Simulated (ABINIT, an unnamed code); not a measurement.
An input for ABINIT 10.8.3.22 (patched build) (AlAs (F-43m)):

```
acell 3*1.0 Angstrom
rprim 
  -0.000000000000 2.830400000000 2.830400000000
  2.830400000000 0.000000000000 2.830400000000
  2.830400000000 2.830400000000 0.000000000000
ntypat 2
znucl 13 33
natom 2
typat 1 2
xred 
  0.000000000000 0.000000000000 0.000000000000
  0.250000000000 0.250000000000 0.250000000000
pp_dirpath "pseudos"
pseudos "Al.upf, As.upf"
ecut 34
ngkpt 4 4 4
nshiftk 1
shiftk 0 0 0
kptopt 1
chksymbreak 0
istwfk *1
occopt 1
irdwfk 1
optdriver 3
nband 39
ecuteps 4.2
inclvkb 2
awtr 1
symchi 1
gwcalctyp 2
nfreqre 16
freqremax 40 eV
nfreqim 8
spmeth 1
nomegasf 120
indata_prefix "in"
outdata_prefix "out"
tmpdata_prefix "tmp"
```

```sh
abinit run.abi > log
```

Question: How long will it take on 1 MPI rank of Intel Xeon Platinum 8375C at 2.90GHz (Ice Lake), shared host, and how much memory?

It took 19 s; on shared hardware allow 9.3 s to 37 s. Peak host memory was 0.22 GiB.

[Paths, hosts, dates, memory and timing lines, banners, echoed tables and standing remarks are left out of the program output.]

[Logs are printed without paths, hosts, clocks, repeated set-up lines and the standing remarks that a program may print on its own settings, such as how far it seeks lower states.]

[Runs of the session that timed out or met a known fault of the program may be left out.]

[Hosts, paths, dates, database ids (printed as entryN), source tags and the programs' standing remarks are cut or masked in the printed files.]

[G0W0 gaps are taken among the corrected bands and points alone; a level outside them can change the order at an edge.]

[Where the unnamed code stands beside ABINIT at settings called matched, ABINIT's density can come from a denser mesh and the files from another edition; pairs whose starting gaps differed by over 0.03 eV were left out, so agreement reads better than it is.]
